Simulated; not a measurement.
# Charge state −1 of Y_Mg in MgO (Fm-3m), part 2 of 2

Aim: the structure, spin and electronic states of Y_Mg in MgO (Fm-3m) with charge −1. The model is a cell of 54 host atoms with 1 Mg taken out and 1 Y put in.

Plane-wave PAW DFT, r2SCAN; relaxation and single points of a defect supercell at fixed charge in a uniform background.

So far: The starting structure; Relaxation, r2SCAN.

### Step 3. Single point on the relaxed structure

Level of this step: plane-wave PAW DFT, r2SCAN; single point of a charged defect supercell on the structure relaxed with r2SCAN; PAW set soft_1.

Defect states can disperse in a cell of this size, so the energy is taken again at a 2×2×2 shifted mesh, on the relaxed structure. This run also reports how far each state near the gap is spread.

The sampling is now a 2×2×2 shifted mesh.

qm1.point/input.yaml

```yaml
crystal:
  checkpoint: "../qm1.relax.run"
  host: checkpoint
total_charge: -1
basis:
  ecutwfc: 500
  xc_grid: 2
hamiltonian:
  xc: r2scan
  pseudopotentials: { kind: paw, paw: { folder: soft_1 } }
kpoints:
  mp_grid: { grid: [2, 2, 2], shift: [0.5, 0.5, 0.5] }
scf:
  occupations: { method: fermi_dirac, width: 0.01 }
  max_iter: 100
output:
  forces: true
  eigenvalues: true
  charged_corrections:
    epsilon: 3.24
    static_epsilon: 10.37
    defect_position: [0.666667, 0.666667, 0.333333]
  eigenstates: { localisation: true }
  populations: true
  band_densities: [{ bands: [v1, v1] }, { bands: [c1, c1] }]
  write_density: true
  write_potential: true
  volumetric_format: npy
  elf: true
checkpoint:
  read: "../qm1.relax.run"
  write: "../qm1.point.run"
  compress: false
  write_wavefunctions: false
  write_every: 100000
```

Started as:

```console
dft run input.yaml --threads 4 --pin off --max-ram 7536MiB --backend cpu --events-out ev --progress --plain --runs-dir out
```

Numbers of over 12 decimals in the logs are rounded to 6 here.

The log of the run:

```text
[...]
crystal.checkpoint: the structure is that of <dir>, a `relax` run, at its step 5: its result, under r2scan at a charge of -1 e; 54 atoms read, 0 with a starting moment; crystal.structure_sha256 for this input is
[...]
Crystal: 54 atoms, lattice volume = 502.776 Å³
Basis set: ecut = 500 eV, 12675 PW (Γ), exchange–correlation on 144×144×144 points (8 copies of the dense FFT grid, shifted against one another)
Bands: 271, of which v1, the nominal top of the filled ones, is band 217 counted from 1 (216 counted from 0)
Symmetry: 1 space group operations
[...]
k-points: 4 of 8 (time reversal used)
[...]
Stability of the state it starts from, as read at its close in the unpolarized treatment: not read negative (Ritz values of 1 − χ₀K, real part plus size of imaginary part, from 0.97 to 1.3, by its mixing steps under no symmetry)
[...]
SCF iter  14: F=-69369.385714 eV  HF=-69369.385714 eV  |F-HF|=5.44e-9  |Δ(HF+E_count)|=   8.15e-9  Δρ=7.38e-7  dr2=6.24e-9  dr2_τ=1.46e-10  ethr=2.30e-11  ⟨swp⟩=13.5  Hψ=8002  notcnv=0
SCF 1 converged in 14 iterations: F = -69369.385714 eV  dr2 = 6.24e-9
[...]
SCF converged after 14 iterations
Free energy (F): -69369.385714 eV
[...]
Internal energy: -69369.381539 eV  (E = F + TS)
E sigma→0 (E₀):  -69369.383626 eV
Entropy (-TS):   -0.004175 eV (-0.077 meV/atom)
Fermi energy:    15.139307 eV
[...]
--- Forces (eV/Å), atoms counted from 1 ---
  atom   1  Mg    -0.00535445    -0.00554735    -0.10560519
  atom   2  O     -0.00252912    -0.00232612    -0.00752503
  [... 25 atoms left out ...]
  atom  28  O      0.06899253     0.07035044    -0.43537137
  [... 3 atoms left out ...]
  atom  32  O      0.06932238    -0.43509038     0.06840129
  [... 1 atom left out ...]
  atom  34  O      0.43436837    -0.06949712    -0.06999033
  [... 2 atoms left out ...]
  atom  37  Mg     0.00054323     0.11651816    -0.11370393
  [... 1 atom left out ...]
  atom  39  Mg    -0.14102129     0.01002080    -0.14123142
  [... 4 atoms left out ...]
  atom  44  O     -0.43692690     0.06948388     0.06872736
  [... 1 atom left out ...]
  atom  46  O     -0.07137612     0.43526881    -0.06946842
  [... 2 atoms left out ...]
  atom  49  Mg     0.14276854     0.14371947    -0.00975291
  atom  50  O     -0.07093661    -0.07055685     0.43480672
  atom  51  Y      0.00180395    -0.00021417    -0.00102522
  [... 3 atoms left out ...]
  max |Σ_I F_I| component: 1.30e-2 eV/Å
--- Charged-cell corrections in eV (Makov–Payne, q = -1.000 e, ε = 3.240 of the electrons, 10.370 with the ions) ---
[...]
E_corr1          = +0.807157  (monopole, q²α_M/2εL)
  F Makov-Payne    = n/a  (the rows are of the electrons' constant alone; dft place-levels tells what screens the charge)
[...]
--- Band table (eV) ---
[...]
[... further k-points left out ...]
--- Löwdin populations: 54 sites ---
  site symbol       q [e]
     0     Mg      8.4645
     1      O      7.4435
  [... 25 atoms left out ...]
    27      O      7.2479
  [... 3 atoms left out ...]
    31      O      7.2478
  [... 1 atom left out ...]
    33      O      7.2479
  [... 2 atoms left out ...]
    36     Mg      8.4626
  [... 1 atom left out ...]
    38     Mg      8.4592
  [... 4 atoms left out ...]
    43      O      7.2478
  [... 1 atom left out ...]
    45      O      7.2479
  [... 2 atoms left out ...]
    48     Mg      8.4592
    49      O      7.2478
    50      Y     10.4600
  [... 3 atoms left out ...]
  spilling = 0.008446 (of n_electrons = 434.000000)
--- Band densities, each state counted as filled ---
  window                                       electrons  max residual (eV)  cut levels
  bands: [v1, v1]                               2.000000             1.5e-9           0
  bands: [c1, c1]                               2.000000             2.1e-7           0
```

The job ended after 65 s (4 threads of Arm Neoverse V2, shared host; peak memory 3.5 GiB).

In the SCF lines HF is the Harris–Foulkes energy and dr2 the Hartree energy of the density residual, in eV; the loop may stop once dr2 is under the threshold and the program's other checks hold. Hψ counts applications of the Hamiltonian.

Under r2SCAN at a 2×2×2 shifted mesh the largest force component on this structure is 0.44 eV/Å, so it isn't at rest in these settings.

From eigenstates.tsv, first k-point; energies on the run's zero. The participation number counts the atoms that a state is spread over, of 54; bands count from 0.

```tsv
spin	band	energy (eV)	occupation	participation	largest share on	share
both	211	7.591	2.00	31.6	O48	0.04
both	212	7.674	2.00	29.0	O26	0.05
both	213	7.674	2.00	29.0	O26	0.05
both	214	7.986	2.00	30.1	O24	0.04
both	215	7.986	2.00	30.1	O2	0.04
both	216	14.185	2.00	53.4	O26	0.02
both	217	15.184	0.02	3.9	Y51	0.49
both	218	15.201	0.00	3.7	Y51	0.50
both	219	15.201	0.00	3.7	Y51	0.50
both	220	16.123	0.00	52.6	O8	0.02
both	221	16.740	0.00	50.2	O6	0.04
```

Under r2SCAN at the first k-point of a 2×2×2 shifted mesh, the highest filled state is spread over 53 of 54 atoms, and the lowest empty one, 1.00 eV above it, is spread over 4 of 54 atoms.

Valence electrons by atom (Löwdin), nearest atoms first, with the excess over far atoms of the same element, which can also hold differences between inequivalent host sites (the log counts sites from 0):

```tsv
atom	distance from the centre (Å)	electrons	excess
Y51	0.00	10.460	-
O32	2.18	7.248	-0.196
O50	2.18	7.248	-0.196
O34	2.19	7.248	-0.196
O44	2.19	7.248	-0.196
O28	2.19	7.248	-0.196
O46	2.19	7.248	-0.196
Mg37	3.04	8.463	-0.009
```

Smooth density of the highest filled band in the ac plane at fractional y = 0.667, through the centre, with atoms of Mg and Y within 0.45 Å of it.

Ten steps, logarithmic in the rise over the least value, from '0' (0.21 × 1e-2 Å⁻³) to '9' (2.47 × 1e-2 Å⁻³), each cell a mean:
```
4314444133144441451344431
0024434320244444320343343
4344433444454434444443334
4444443444444444444444434
4434444444334444444445444
3433443134333442344344432
1344440222444430433444411
5134441352344441550344414
3124443120355554321343431
1134333433455556654443233
4445433445555567777653224
4444443445555567887765433
4444444445555678888776544
3444443245667789998877642
1244441124677899988887741
5334442453678899988987752
4324443241577888799987763
2024444311467788999987665
4444443443466778899766555
4444444443456677888755555
4433454443234667777655555
4433444334323556676655554
1343442011333432355555530
5134442252244431433544422
```
Columns run along a (8.9 Å), rows up along c (8.9 Å). Atoms in or near the plane, at fractional coordinates: Mg at (0.01, 0.99), Mg at (0.01, 0.33), Mg at (0.00, 0.67), Mg at (0.33, 0.00), Mg at (0.33, 0.33), Mg at (0.33, 0.67), Mg at (0.67, 0.99), Y at (0.67, 0.33), Mg at (0.67, 0.67).

Smooth density of the lowest empty band in the ac plane at fractional y = 0.667, through the centre, with atoms of Mg and Y within 0.45 Å of it.

Ten steps, logarithmic in the rise over the least value, from '_' (0.00 Å⁻³) to '@' (0.22 Å⁻³), each cell a mean:
```
....____________________________....__........____
__..______________________________..______________
__________________________________________________
__________________________________________________
__________________________________________________
__________________________________________________
____________....______......____....______________
______________..____..........____..__....________
____________________..::::::::..______........____
________________....::--------::::....__........__
______________....::--==========----::............
______________....::--==++******++++==--..........
..____________....::--==**##%%######**==--........
________________..::--==**##%%%%%%@@%%**==--..____
__________________..::==**##%%@@%%@@@@%%**==::..__
....__________..____::--++##%%%%%%%%@@%%**++--..__
__..________________..--==**%%@@@@%%%%%%##++--::..
..____________________::--++##@@@@%%@@%%##**==::..
....____________....__..::==++##%%%%%%%%##**==--::
....____________..........::--++******##**++==--::
....______________..........::--====++++++++==--::
....______________..........__..::----======--::..
____________________........______..::::::::::....
________________________......______............__
```
Columns run along a (8.9 Å), rows up along c (8.9 Å). Atoms in or near the plane, at fractional coordinates: Mg at (0.01, 0.99), Mg at (0.01, 0.33), Mg at (0.00, 0.67), Mg at (0.33, 0.00), Mg at (0.33, 0.33), Mg at (0.33, 0.67), Mg at (0.67, 0.99), Y at (0.67, 0.33), Mg at (0.67, 0.67).

Valence density in the ac plane at fractional y = 0.667, through the centre, with atoms of Mg and Y within 0.45 Å of it. It is the smooth field of the valence electrons, not physical close to the nuclei.

Ten steps, logarithmic in the rise over the least value, from '0' (0 e/Å³) to '9' (26 e/Å³), each cell a mean:
```
9840000588400004896100016
5530000035300000464100001
0100000000000000000000000
0000000000000000000000000
0000000000000000000000000
1000002320000003310000012
6200004874000016861000057
9610004898200006995000059
9730000588300002786100016
4420000034100000143000001
0000000000000000000000000
0000000000000000000000000
0000000000000012100000000
1000001210000134421000012
7300004773000145553100047
9720004897100135555200048
9840001688300014555310016
4520000145200002455310000
0000000000000000123200000
0000000000000000000000000
0000000000000000000000000
0000001210000001100000011
6200003774000016740000036
9710003898200017984000048
```
Columns run along a (8.9 Å), rows up along c (8.9 Å). Atoms in or near the plane, at fractional coordinates: Mg at (0.01, 0.99), Mg at (0.01, 0.33), Mg at (0.00, 0.67), Mg at (0.33, 0.00), Mg at (0.33, 0.33), Mg at (0.33, 0.67), Mg at (0.67, 0.99), Y at (0.67, 0.33), Mg at (0.67, 0.67).

From the caveats of place-levels on the r2SCAN run of this state at a 2×2×2 shifted mesh, each cut to its opening words:

- charge −1: how wide its charge is, is not read beside other atoms or cores, and a band state would take no correction
- charge −1: its alignment with the host at atomic sites is doubtful: the cell is too small to show whether the defect's potential has decayed: take a larger one
- charge −1: the host's ions (past the first shell or, of a walk that freed a part, those that it held) aren't shown at rest: they stand up to 0.064 Å off their sites, 1.57 [...]

### Step 4. Results

```json
{
 "charge": "−1",
 "total moment": "none, the run has no spin polarisation",
 "energy over the lowest state of this charge, uncorrected": "0.34 eV",
 "energy gained in the first finished relaxation of this state as set up": "1.49 eV, from the randomly displaced start",
 "largest displacement from the ideal sites": "0.08 Å",
 "neighbours of Y51": "O 2.19, O 2.19, O 2.19, O 2.19, O 2.19, O 2.19 Å",
 "move of Y51 off its site": "0.00 Å",
 "highest filled state at the first k-point": "spread over 53 of 54 atoms",
 "lowest empty state at the first k-point": "1.00 eV above it, spread over 4 of 54 atoms"
}
```

In words: At charge −1 the cell relaxes by 1.49 eV from its start (a figure that depends in part on that start) in its first finished relaxation; after the last one (r2SCAN) atoms stand up to 0.08 Å from the ideal sites; at the first k-point the highest filled state is spread over 53 of 54 atoms and the lowest empty one lies 1.00 eV above it. place-levels (r2SCAN) holds charge −1 at 2 μB (lowest) and 0 μB (0.24 eV over the lowest), and puts (0/−1) at 5.96 eV (with band filling) above the valence top, with a gap of 5.68 eV. Another run of this charge, with another spin or start, lies 0.34 eV lower under r2SCAN at a 2×2×2 shifted mesh, so this is not the ground state. The energy fell by 1.486 eV from the randomly displaced start; against the sites as typed, O32 ends farthest off, by 0.08 Å, once the mean shift is taken out. What this leaves open: the images are only 8.9 Å apart; r2SCAN makes the gap too small and tends to spread out bound carriers; force components of up to 0.44 eV/Å remain in a run at the final settings.

[Logs are printed without paths, hosts, clocks, repeated set-up lines and the standing remarks that a program may print on its own settings, such as how far it seeks lower states.]

[Hosts, paths, dates, database ids (printed as entryN), source tags and the programs' standing remarks are cut or masked in the printed files.]

[A defect's name tells the site on which it was built; relaxed atoms can leave that site.]

[For some hosts the program warned that the k-mesh of the response run may be too coarse for force constants and the static dielectric constant; such warnings are not shown here.]
